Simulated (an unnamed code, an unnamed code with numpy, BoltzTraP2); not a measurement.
## Zn2SeS: electron mobility, acoustic against temperature, fitted and tested on a withheld row

System: Zn2SeS, 2 Zn, 1 Se and 1 S in the cell, space group R3m. Cell as run: a = 6.694, b = 6.694, c = 6.694 Å, angles 33.5, 33.5, 33.5°, 4 atoms. From the study “What limits the mobility in Zn2SeS”.

Method: DFT PBEsol+D4, scalar-relativistic, plane waves, PAW (unnamed code). Settings shared by all rows: cutoff 420 eV. The relaxation-time mobilities include in-scattering, computed again from the inputs after a first pass without it. The continuum model cannot tell whether a carrier traps itself on a few atoms, as holes do in many halides and oxides. Two models stand side by side: the polaron model dresses the carrier and counts polar modes alone, while the relaxation-time model keeps the bare mass and adds acoustic and impurity scattering, so their mobilities need not agree. Hellwarth's formula also reads low where kT is well under the phonon energy, by about 3kT/2ħω. These are closed-form models on parabolic, isotropic bands, good for trends.

Models at n = N_ionised = 1e16 cm^-3; no intervalley or optical deformation scattering.

Computed values, one withheld:

| temperature (K) | electron mobility, acoustic (cm²/Vs) |
| --- | --- |
| 100 | 180000 |
| 150 | 98200 |
| 200 | 63900 |
| 300 | 34800 |
| 400 | ? |
| 500 | 16200 |
| 700 | 9780 |

Q: Choose a law, fit it, and give the withheld electron mobility, acoustic (temperature = 400 K).

**Law.** Phonon-limited mobilities often follow a power of the temperature over a limited range, a straight line of ln μ against ln T. Only rows from 200 K up are used. In symbols, ln μ = c0 + c1 ln T, with electron mobility, acoustic in cm²/Vs.

**Fit.** Least squares on 4 rows: the means are 5.94195 for ln T and 10.1008 for ln μ; the sums about the means are Sxx = 0.916402 and Sxy = -1.37281. So c1 = Sxy/Sxx = -1.498 and c0 = 10.1008 − c1 × 5.94195 = 19.002.

| temperature (K) | ln T | ln μ | computed | fit | computed − fit |
| --- | --- | --- | --- | --- | --- |
| 200 | 5.2983 | 11.0651 | 63900 | 63904.6 | -4.6 |
| 300 | 5.7038 | 10.4574 | 34800 | 34811.7 | -11.7 |
| 500 | 6.2146 | 9.6928 | 16200 | 16196.2 | 3.8 |
| 700 | 6.5511 | 9.1881 | 9780 | 9783.5 | -3.5 |

The exponent is c1 = -1.5, so μ goes as T^-1.5 over this range. This recovers the T^(−3/2) law that the deformation-potential formula has built in.

**Prediction.** At temperature = 400 K, ln T = 5.9915, the fit gives ln μ = 10.0267, so the law predicts 22623.2 cm²/Vs. The computed value is 22600 cm²/Vs, 23.2 below the prediction (0.1 % of it). The row lies between fitted rows, so this is an interpolation.

Measured cost of this study's runs, whether or not they are used above (PBEsol+D4, Zn2SeS, 4 atoms), all on 2 threads of Intel Xeon Platinum 8488C (Sapphire Rapids), shared host:

| program | run | k-mesh | cutoff | dense mesh | runs | wall time |
| --- | --- | --- | --- | --- | --- | --- |
| unnamed code | SCF | 6×6×6 | 420 eV | – | 1 | 2.6 s |
| unnamed code | cell relaxation | 9×9×9 | 420 eV | – | 2 | 20 to 36 s each |
| unnamed code | SCF, dense-mesh levels and bands, from a saved state | 9×9×9 | 420 eV | 18×18×18 | 1 | 38 s |
| unnamed code | SCF and states at listed k-points, from a saved state | 9×9×9 | 420 eV | – | 1 | 12 s |
| BoltzTraP2 | BoltzTraP2 interpolation and integration | – | – | 18×18×18 | 2 | 9.9 to 10 s each |
| unnamed code | relaxation of atoms and states at listed k-points | 6×6×6 | 420 eV | – | 6 | 8.8 to 20 s each |
| unnamed code | DFPT phonons | 9×9×9 | 420 eV | – | 1 | 8.5 min |
| unnamed code | SCF | 9×9×9 | 1170.1 eV | – | 2 | 34 to 45 s each |
| unnamed code | SCF, dense-mesh levels and bands, from a saved state | 9×9×9 | 1170.1 eV | 18×18×18 | 1 | 3.5 min |
| unnamed code | SCF and states at listed k-points, from a saved state | 9×9×9 | 1170.1 eV | – | 1 | 58 s |

[Hosts, paths, dates, database ids (printed as entryN), source tags and the programs' standing remarks are cut or masked in the printed files.]
